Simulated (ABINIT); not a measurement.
## LiH (Fm-3m): Bethe-Salpeter spectra with ABINIT

Aim: follow the lowest exciton of LiH (Fm-3m) as the mesh is refined.

Program: ABINIT 10.8.3. Level of theory: PBE and many-body steps on it, plane waves. Results are calculated unless marked as measured.

The database entry behind the starting cell differs from later determinations by our own check (the deuteride, about 0.2 % short), so it need not match the best structure at ambient conditions.

### 1. Starting point

Symmetry: Fm-3m, No. 225, cubic system. Conventional cell: a = 4.074 Å, b = 4.074 Å, c = 4.074 Å, α = 90.00°, β = 90.00°, γ = 90.00°. Nearest to Li lie 6 H at 2.04 Å. H has 6 Li at 2.04 Å nearest. Farther neighbours are not listed.

As a file:

```cif
data_structure
_symmetry_space_group_name_H-M 'Fm-3m'
_symmetry_Int_Tables_number 225
_cell_length_a 4.0735
_cell_length_b 4.0735
_cell_length_c 4.0735
_cell_angle_alpha 90.000
_cell_angle_beta 90.000
_cell_angle_gamma 90.000
_cell_volume 67.59
loop_
_atom_site_label
_atom_site_type_symbol
_atom_site_symmetry_multiplicity
_atom_site_Wyckoff_symbol
_atom_site_fract_x
_atom_site_fract_y
_atom_site_fract_z
_atom_site_occupancy
Li1 Li 4 a 0.00000 0.00000 0.00000 1
H1 H 4 b 0.50000 0.00000 0.00000 1
```

The cell and positions come from the Crystallography Open Database and are kept as given unless a step says otherwise.

### 2. Empty states on the mesh, 8×8×8 mesh, 102 bands

This step: ABINIT 10.8.3; DFT, PBE, plane waves, norm-conserving pseudopotentials.

The sums over transitions need many empty states on a uniform mesh; this step solves for them.

Input file run.abi:

```
acell 3*1.0 Angstrom
rprim 
  0.000000000000 2.036750000000 2.036750000000
  2.036750000000 -0.000000000000 2.036750000000
  2.036750000000 2.036750000000 -0.000000000000
ntypat 2
znucl 3 1
natom 2
typat 1 2
xred 
  0.000000000000 0.000000000000 0.000000000000
  0.500000000000 0.500000000000 0.500000000000
pp_dirpath "pseudos"
pseudos "Li.upf, H.upf"
ecut 33
ngkpt 8 8 8
nshiftk 1
shiftk 0 0 0
kptopt 1
chksymbreak 0
irdden 1
istwfk *1
nband 102
prtvol 0
optdriver 6
gwr_task "HDIAGO"
paral_kgb 0
occopt 1
indata_prefix "in"
outdata_prefix "out"
tmpdata_prefix "tmp"
```

Command:

```sh
$ OMP_NUM_THREADS=1 mpirun -n 8 abinit run.abi > log
```

Log:

```text
.Version 10.8.3 of ABINIT. v10.8.2 released Aug 2026.

 Symmetries : space group Fm -3 m (#225); Bravais cF (face-center cubic)
[... echo of the input left out ...]
== DATASET  1 ==================================================================
-   mpi_nproc: 8, omp_nthreads: 1 (-1 if OMP is not activated)

--- !DatasetInfo
iteration_state: {dtset: 1, }
dimensions: {natom: 2, nkpt: 29, mband: 102, nsppol: 1, nspinor: 1, nspden: 1, mpw: 1056, }
cutoff_energies: {ecut:  33.0, pawecutdg:  -1.0, }
[...]
Direct band gap semiconductor
 Fundamental gap:     3.022 (eV)
   VBM:    -0.348 (eV) at k: [ 5.0000E-01,  5.0000E-01,  0.0000E+00]
   CBM:     2.674 (eV) at k: [ 5.0000E-01,  5.0000E-01,  0.0000E+00]
 Direct gap:         3.022 (eV) at k: [ 5.0000E-01,  5.0000E-01,  0.0000E+00]

== END DATASET(S) ==============================================================
================================================================================

 -outvars: echo values of variables after computation  --------
           etotal      0.0000000000E+00
            nband         102
             nkpt          29
          spgroup         225
 [... the other variables as echoed above ...]

 Calculation completed.
```

Elapsed: 6.6 s, on 8 MPI ranks of Arm Neoverse V2, shared host; peak memory 0.92 GiB.

This step gave:

* gap: 3.022 eV
* k of the valence top: 0.5, 0.5, 0
* k of the conduction bottom: 0.5, 0.5, 0
* least direct gap: 3.022 eV
* k points computed: 29
* lowest point of the top converged band, above the valence top: 166.6661 eV

On this mesh the gap is 3.022 eV.

The density comes from a self-consistent run that is not shown.

### 3. Screening, 8×8×8 mesh, 94 bands, screening to 239.5 eV

The RPA dielectric matrix is built and inverted for each q.

This step: RPA screening on PBE, plane waves, norm-conserving pseudopotentials.

run.abi: that of step 2 with these lines changed.

```diff
@@ -20,10 +20,11 @@
 chksymbreak 0
-irdden 1
 istwfk *1
-nband 102
-prtvol 0
-optdriver 6
-gwr_task "HDIAGO"
-paral_kgb 0
 occopt 1
+irdwfk 1
+optdriver 3
+nband 94
+ecuteps 8.8
+inclvkb 2
+awtr 1
+symchi 1
 indata_prefix "in"
```

Log:

```text
.Version 10.8.3 of ABINIT. v10.8.2 released Aug 2026.

 Symmetries : space group Fm -3 m (#225); Bravais cF (face-center cubic)
[... echo of the input left out ...]
== DATASET  1 ==================================================================
-   mpi_nproc: 8, omp_nthreads: 1 (-1 if OMP is not activated)

--- !DatasetInfo
iteration_state: {dtset: 1, }
dimensions: {natom: 2, nkpt: 29, mband: 94, nsppol: 1, nspinor: 1, nspden: 1, mpw: 1056, }
cutoff_energies: {ecut:  33.0, pawecutdg:  -1.0, }
[...]
--------------------------------------------------------------------------------
[... chi0 elements left out ...]
 For q-point:  0.000010 0.000020 0.000030
  dielectric constant =   4.0092
  dielectric constant without local fields =   4.4045

  Average fulfillment of the sum rule on Im[epsilon] for q-point    1 :     92.69  [%]
[... wings left out ...]
  q-point number  2        q = ( 0.125000, 0.000000, 0.000000) [r.l.u.]
--------------------------------------------------------------------------------
[... chi0 elements left out ...]
  Average fulfillment of the sum rule on Im[epsilon] for q-point    2 :     99.73  [%]

 [... 27 further q-points ...]
```

The job ended after 39 s (8 MPI ranks; peak memory 1.6 GiB; 5.2 min of CPU time).

Numbers from this step:

| Quantity | Value |
| --- | --- |
| ε∞ with local fields, on this mesh, along the program's q direction | 4.009 |
| the same without local fields | 4.404 |
| plasma frequency | 18.07 eV |
| plane waves in the screening matrix | 137 |

Local fields lower ε∞ by 9 %.

### 4. Self-energy, 8×8×8 mesh, 94 bands, screening to 239.5 eV

The self-energy is evaluated for the states that the input lists, and the levels follow from it, in one-shot runs by the linearised quasiparticle equation.

This step: G0W0 on PBE, plane waves, norm-conserving pseudopotentials.

run.abi: that of step 3 with these lines changed.

```diff
@@ -23,8 +23,17 @@
 irdwfk 1
-optdriver 3
+optdriver 4
 nband 94
+gwcalctyp 0
+ecutsigx 33
+symsigma 1
+nkptgw 2
+kptgw 
+  0.5000000000 0.5000000000 0.0000000000
+  0.0000000000 0.0000000000 0.0000000000
+bdgw 
+  1 5
+  1 6
 ecuteps 8.8
-inclvkb 2
-awtr 1
-symchi 1
+irdscr 1
+ppmodel 1
 indata_prefix "in"
```

Log:

```text
.Version 10.8.3 of ABINIT. v10.8.2 released Aug 2026.

 Symmetries : space group Fm -3 m (#225); Bravais cF (face-center cubic)
[... echo of the input left out ...]
== DATASET  1 ==================================================================
-   mpi_nproc: 8, omp_nthreads: 1 (-1 if OMP is not activated)

--- !DatasetInfo
iteration_state: {dtset: 1, }
dimensions: {natom: 2, nkpt: 29, mband: 94, nsppol: 1, nspinor: 1, nspden: 1, mpw: 1056, }
cutoff_energies: {ecut:  33.0, pawecutdg:  -1.0, }
[...]
Band     E0 <VxcDFT>   SigX SigC(E0)      Z dSigC/dE  Sig(E)    E-E0       E
[...]
5  17.057  -8.964  -2.438  -5.414   0.718  -0.393  -8.166   0.798  17.855
        6  17.057  -8.964  -2.438  -5.414   0.718  -0.393  -8.166   0.798  17.855

== END DATASET(S) ==============================================================
================================================================================

 -outvars: echo values of variables after computation  --------
           etotal      0.0000000000E+00
            nband          94
             nkpt          29
          spgroup         225
 [... the other variables as echoed above ...]

 Calculation completed.
```

It took 6.9 s on 8 MPI ranks; peak memory 1.6 GiB; 54 s of CPU time.

This step gave:

| Property | Result |
| --- | --- |
| G0W0 gap on the points computed | 4.952 eV |
| starting gap on the mesh | 3.022 eV |
| k of the valence top | 0.5, 0.5, 0 |
| k of the conduction bottom | 0.5, 0.5, 0 |
| least direct G0W0 gap on the computed points | 4.952 eV |

The gap on the mesh goes from 3.02 eV to 4.95 eV, a correction of +1.93 eV.

The gap opens by 1.930 eV; the next steps shift the empty bands rigidly by 1.930 eV.

### 5. Excitons

Light makes an electron and a hole together. The Bethe-Salpeter equation adds their screened attraction and their exchange, in a window of bands around the gap.

This step: Bethe-Salpeter equation on PBE with a scissors shift, plane waves, norm-conserving pseudopotentials.

run.abi: that of step 4 with these lines changed.

```diff
@@ -23,17 +23,17 @@
 irdwfk 1
-optdriver 4
-nband 94
-gwcalctyp 0
-ecutsigx 33
-symsigma 1
-nkptgw 2
-kptgw 
-  0.5000000000 0.5000000000 0.0000000000
-  0.0000000000 0.0000000000 0.0000000000
-bdgw 
-  1 5
-  1 6
-ecuteps 8.8
+optdriver 99
+bs_calctype 1
+mbpt_sciss 1.930 eV
+bs_loband 1
+nband 4
+bs_exchange_term 1
+bs_coulomb_term 11
+bs_coupling 0
+bs_algorithm 1
+bs_freq_mesh 0 11 0.1 eV
+zcut 0.15 eV
+ecuteps 4
+ecutwfn 16.5
+inclvkb 2
 irdscr 1
-ppmodel 1
 indata_prefix "in"
```

Log:

```text
.Version 10.8.3 of ABINIT. v10.8.2 released Aug 2026.

 Symmetries : space group Fm -3 m (#225); Bravais cF (face-center cubic)
[... echo of the input left out ...]
== DATASET  1 ==================================================================
-   mpi_nproc: 8, omp_nthreads: 1 (-1 if OMP is not activated)

--- !DatasetInfo
iteration_state: {dtset: 1, }
dimensions: {natom: 2, nkpt: 29, mband: 4, nsppol: 1, nspinor: 1, nspden: 1, mpw: 380, }
cutoff_energies: {ecut:  16.5, pawecutdg:  -1.0, }
electrons: {nelect:   4.00000000E+00, charge:   0.00000000E+00, occopt:   1.00000000E+00, tsmear:   1.00000000E-02, }

 Exciton: Calculation of dielectric properties by solving the Bethe-Salpeter equation
 in frequency domain and reciprocal space on a transitions basis set.
 Based on a program developed by L. Reining, V. Olevano, F. Sottile,
 S. Albrecht, and G. Onida. Incorporated in ABINIT by M. Giantomassi.

.Using double precision arithmetic ; gwpc =  8

[... cell and pseudopotentials left out ...]
--------------------------------------------------------------------------------

 ==== K-mesh for the wavefunctions ====
 Number of points in the irreducible wedge :    29
[... list of points left out ...]
 Together with 48 symmetry operations and time-reversal symmetry
 yields   512 points in the full Brillouin Zone.

 ==== Q-mesh for the screening function ====
 Number of points in the irreducible wedge :    29
[... list of points left out ...]
 Together with 48 symmetry operations and time-reversal symmetry
 yields   512 points in the full Brillouin Zone.

 vcoul_init : cutoff-mode = AUXILIARY_FUNCTION
 q-points for optical limit:   1
     1)      0.000010    0.000020    0.000030
 setmesh: FFT mesh size selected  =    15x   15x   15
          total number of points  =         3375

 ==== Fundamental parameters for the solution of the Bethe-Salpeter equation: ====
 Algorithm: Direct diagonalization.
 Dimension of the v, W matrices,  npweps  = 59
 Cutoff for the wavefunctions,    npwwfn  = 339
 Number of k-points in the IBZ,   nkibz   = 29
 Highest empty band included,     nband   = 4
 === Spin UP ===
 Number of resonant transitions          2048
 Lowest occupied state                   1
 Highest occupied state                  2
 Lowest unoccupied state                 3
 Highest unoccupied state                4
 Minimum frequency [eV]           Emin    =   0.00
 Maximum frequency [eV]           Emax    =  11.00
 Frequency step [eV]              dE      =   0.10
 Lorentzian broadening [eV]       eta     =   0.15
 RPA L0 with KS energies and KS wavefunctions
 Scissors operator energy [eV] =          1.93
 Local fields effects (v term) included
 Excitonic effects (W term) included
 Full W_GG' included
 W is read from an external SCR file
 Resonant-only calculation (Hermitian case)

 Calculating epsilon_Macro(q-->0,w), along the following directions:
 q = (  0.707337  0.000000  0.000000) [r.l.u.]
 q = (  0.000000  0.707337  0.000000) [r.l.u.]
 q = (  0.000000  0.000000  0.707337) [r.l.u.]
 q = ( -0.000000  0.612571  0.612571) [r.l.u.]
 q = (  0.612571  0.000000  0.612571) [r.l.u.]
 q = (  0.612571  0.612571  0.000000) [r.l.u.]
 Number of electrons calculated from density =    3.9946; Expected =    4.0000
 average of density, n =  0.035029
 r_s =    1.8960
 omega_plasma =   18.0539 [eV]

. Writing resonant excitonic Hamiltonian on file out_BSR; file size=   0.03 [Gb].
 Direct diagonalization of the resonant excitonic Hamiltonian, Matrix size= 2048
. Using LAPACK sequential version.
 Excitonic eigenvalues in eV up to n=   32
   4.43888   4.43951   4.45259   5.07832   5.07996   5.08727   5.10915   5.11057
   5.11367   5.11499   5.11571   5.11646   5.12874   5.12964   5.13255   5.97600
   5.98664   5.99455   6.02336   6.02430   6.02570   6.02653   6.02850   6.02881
   6.03054   6.03409   6.03456   6.14122   6.14621   6.15510   6.21909   6.21923

 First excitonic eigenvalue=    4.44 [eV]
 Last  excitonic eigenvalue=   63.14 [eV]

 GW  direct gap       4.95  0.00 [eV]
 EXC direct gap       4.44  0.00 [eV]
 EXC binding energy   0.51  0.00 [eV]

 Excitonic eigenvalues up to the GW energy gap [eV]
  1 (  4.44  0.00)
  2 (  4.44  0.00)
  3 (  4.45  0.00)

 Macroscopic dielectric function:
 omega [eV] <KS_RPA_nlf>  <GW_RPA_nlf>  <BSE>
   0.0000   4.2612   0.0000   3.4086   0.0000   3.6877   0.0000
   0.1000   4.2625   0.0040   3.4090   0.0014   3.6884   0.0019
   0.2000   4.2664   0.0079   3.4104   0.0027   3.6903   0.0038
   0.3000   4.2730   0.0120   3.4126   0.0041   3.6934   0.0057
   0.4000   4.2823   0.0161   3.4158   0.0054   3.6979   0.0077
   0.5000   4.2944   0.0203   3.4199   0.0068   3.7036   0.0096
   0.6000   4.3093   0.0248   3.4249   0.0083   3.7107   0.0117
   0.7000   4.3272   0.0294   3.4309   0.0097   3.7191   0.0137
   0.8000   4.3483   0.0342   3.4378   0.0111   3.7289   0.0158
   0.9000   4.3726   0.0393   3.4457   0.0126   3.7402   0.0180

 Writing KS-RPA macroscopic dielectric function without local fields to file: out_RPA_NLF_MDF
 Writing GW-RPA macroscopic dielectric function without local fields to file: out_GW_NLF_MDF
 Writing EXC Macroscopic dielectric function to file: out_EXC_MDF

== END DATASET(S) ==============================================================
================================================================================

 -outvars: echo values of variables after computation  --------
           etotal      0.0000000000E+00
            nband           4
             nkpt          29
          spgroup         225
 [... the other variables as echoed above ...]

 Calculation completed.
```

Run time: 42 s. Hardware: 8 MPI ranks; peak memory 0.62 GiB.

This step gave:

```yaml
direct_gap_of_the_transition_levels: 4.952 eV
transitions_in_the_window: 2048
first_strong_exciton_over_a_fiftieth_of_the_strongest_listed: 4.439 eV
lowest_state: 4.439 eV
binding_of_the_lowest_state_below_the_direct_gap: 0.5131 eV
coulomb_term_of_one_mesh_cell: 0.4969 eV
```

The binding is 1.0 times the screened Coulomb term of one mesh cell (0.50 eV), so it is not shown settled.

The lowest state lies at 4.439 eV, 0.513 eV under the direct gap.

Lines within 3 meV are set at the lowest of them, and the highest group, which the list may cut short, is left out. Exciton lines, with heights relative to the strongest:

```csv
position (eV),lines merged,"oscillator strength, relative"
4.439,2,65
4.453,1,19
5.078,2,51
5.087,1,21
5.109,2,2.1
5.114,4,100
5.129,3,0.0
```

Mean over the three Cartesian directions of q; broadening 0.15 eV; transition window only. Limits: finite bands, cutoff and mesh; exciton not shown settled in the k mesh. Table of ε₂ by photon energy; read off at these points:

```csv
photon energy (eV),BSE,no electron-hole interaction,"Kohn-Sham, no shift"
0.00,0,0,0
0.30,0.00573,0.0041,0.012
0.60,0.0116,0.0083,0.0248
0.90,0.0180,0.0126,0.0393
1.20,0.0249,0.0174,0.0572
1.50,0.0328,0.0226,0.0808
1.80,0.0421,0.0286,0.115
2.10,0.0536,0.0356,0.172
2.40,0.0682,0.044,0.292
2.70,0.0878,0.0545,0.685
2.90,0.105,0.0631,1.86
3.20,0.143,0.0796,1.76
3.50,0.207,0.103,3.01
3.80,0.345,0.140,4.36
4.10,0.793,0.205,1.42
4.40,3.52,0.353,2.30
4.70,1.88,0.935,6.06
5.00,5.22,2.80,3.02
5.10,7.26,1.94,2.74
5.30,3.09,1.78,4.98
5.60,1.73,6.73,8.25
5.90,5.17,1.90,2.02
6.00,7.47,1.48,1.67
6.20,5.53,1.55,1.67
6.50,2.67,5.14,4.74
6.80,7.55,4.91,6.54
6.90,10.4,3.29,6.76
7.10,5.42,3.02,5.53
7.40,2.03,11.1,6.21
7.70,3.54,3.22,5.73
8.00,8.72,1.58,4.49
8.10,8.85,1.62,4.10
8.20,7.07,1.90,2.65
8.50,5.70,6.76,1.55
8.80,5.72,6.51,2.70
8.90,6.90,7.09,1.67
9.10,5.05,5.35,1.01
9.40,3.43,6.61,1.61
9.70,1.59,4.56,1.29
10.00,1.56,4.42,1.59
10.30,1.29,1.54,2.23
10.60,0.831,2.79,1.29
10.90,1.20,1.27,0.476
```

### 6. Triplet (no exchange term)

run.abi: that of step 5 with these lines changed.

```diff
@@ -28,3 +28,3 @@
 nband 4
-bs_exchange_term 1
+bs_exchange_term 0
 bs_coulomb_term 11
@@ -32,3 +32,3 @@
 bs_algorithm 1
-bs_freq_mesh 0 11 0.1 eV
+bs_freq_mesh 0 9 0.05 eV
 zcut 0.15 eV
```

Log:

```text
.Version 10.8.3 of ABINIT. v10.8.2 released Aug 2026.

 Symmetries : space group Fm -3 m (#225); Bravais cF (face-center cubic)
[... echo of the input left out ...]
== DATASET  1 ==================================================================
-   mpi_nproc: 8, omp_nthreads: 1 (-1 if OMP is not activated)

--- !DatasetInfo
iteration_state: {dtset: 1, }
dimensions: {natom: 2, nkpt: 29, mband: 4, nsppol: 1, nspinor: 1, nspden: 1, mpw: 380, }
cutoff_energies: {ecut:  16.5, pawecutdg:  -1.0, }
electrons: {nelect:   4.00000000E+00, charge:   0.00000000E+00, occopt:   1.00000000E+00, tsmear:   1.00000000E-02, }

 Exciton: Calculation of dielectric properties by solving the Bethe-Salpeter equation
 in frequency domain and reciprocal space on a transitions basis set.
 Based on a program developed by L. Reining, V. Olevano, F. Sottile,
 S. Albrecht, and G. Onida. Incorporated in ABINIT by M. Giantomassi.

.Using double precision arithmetic ; gwpc =  8

[... cell and pseudopotentials left out ...]
--------------------------------------------------------------------------------

 ==== K-mesh for the wavefunctions ====
 Number of points in the irreducible wedge :    29
[... list of points left out ...]
 Together with 48 symmetry operations and time-reversal symmetry
 yields   512 points in the full Brillouin Zone.

 ==== Q-mesh for the screening function ====
 Number of points in the irreducible wedge :    29
[... list of points left out ...]
 Together with 48 symmetry operations and time-reversal symmetry
 yields   512 points in the full Brillouin Zone.

 vcoul_init : cutoff-mode = AUXILIARY_FUNCTION
 q-points for optical limit:   1
     1)      0.000010    0.000020    0.000030
 setmesh: FFT mesh size selected  =    15x   15x   15
[...]
q = (  0.612571  0.612571  0.000000) [r.l.u.]
 Number of electrons calculated from density =    3.9946; Expected =    4.0000
 average of density, n =  0.035029
 r_s =    1.8960
 omega_plasma =   18.0539 [eV]

. Writing resonant excitonic Hamiltonian on file out_BSR; file size=   0.03 [Gb].
 Direct diagonalization of the resonant excitonic Hamiltonian, Matrix size= 2048
. Using LAPACK sequential version.
 Excitonic eigenvalues in eV up to n=   32
   4.43169   4.43246   4.45049   5.06672   5.06908   5.08063   5.10834   5.10851
   5.10906   5.11047   5.11106   5.11348   5.12818   5.12940   5.13226   5.94218
   5.96178   5.96450   6.01972   6.02078   6.02209   6.02225   6.02413   6.02537
   6.02710   6.02739   6.02869   6.11574   6.13459   6.13855   6.19954   6.21578

 First excitonic eigenvalue=    4.43 [eV]
 Last  excitonic eigenvalue=   63.14 [eV]

 GW  direct gap       4.95  0.00 [eV]
 EXC direct gap       4.43  0.00 [eV]
 EXC binding energy   0.52  0.00 [eV]

 Excitonic eigenvalues up to the GW energy gap [eV]
  1 (  4.43  0.00)
  2 (  4.43  0.00)
  3 (  4.45  0.00)

 Macroscopic dielectric function:
 omega [eV] <KS_RPA_nlf>  <GW_RPA_nlf>  <BSE>
   0.0000   4.2612   0.0000   3.4086   0.0000   3.8495   0.0000
   0.0500   4.2615   0.0020   3.4087   0.0007   3.8497   0.0011
   0.1000   4.2625   0.0040   3.4090   0.0014   3.8502   0.0022
[...]
0.4000   4.2823   0.0161   3.4158   0.0054   3.8612   0.0088
   0.4500   4.2880   0.0182   3.4177   0.0061   3.8643   0.0100

 Writing KS-RPA macroscopic dielectric function without local fields to file: out_RPA_NLF_MDF
 Writing GW-RPA macroscopic dielectric function without local fields to file: out_GW_NLF_MDF
 Writing EXC Macroscopic dielectric function to file: out_EXC_MDF

== END DATASET(S) ==============================================================
================================================================================

 -outvars: echo values of variables after computation  --------
           etotal      0.0000000000E+00
            nband           4
             nkpt          29
          spgroup         225
 [... the other variables as echoed above ...]

 Calculation completed.
```

Run time: 42 s. Hardware: 8 MPI ranks; peak memory 0.62 GiB; 5.5 min of CPU time.

The lowest triplet lies at 4.432 eV; without spin-orbit coupling triplets are dark, so no spectrum is read.

[end of part 1 of 3]

[Paths, hosts, dates, memory and timing lines, banners, echoed tables and standing remarks are left out of the program output.]

[Logs are printed without paths, hosts, clocks, repeated set-up lines and the standing remarks that a program may print on its own settings, such as how far it seeks lower states.]

[Runs of the session that timed out or met a known fault of the program may be left out.]

[Hosts, paths, dates, database ids (printed as entryN), source tags and the programs' standing remarks are cut or masked in the printed files.]

[G0W0 gaps are taken among the corrected bands and points alone; a level outside them can change the order at an edge.]

[Where the unnamed code stands beside ABINIT at settings called matched, ABINIT's density can come from a denser mesh and the files from another edition; pairs whose starting gaps differed by over 0.03 eV were left out, so agreement reads better than it is.]
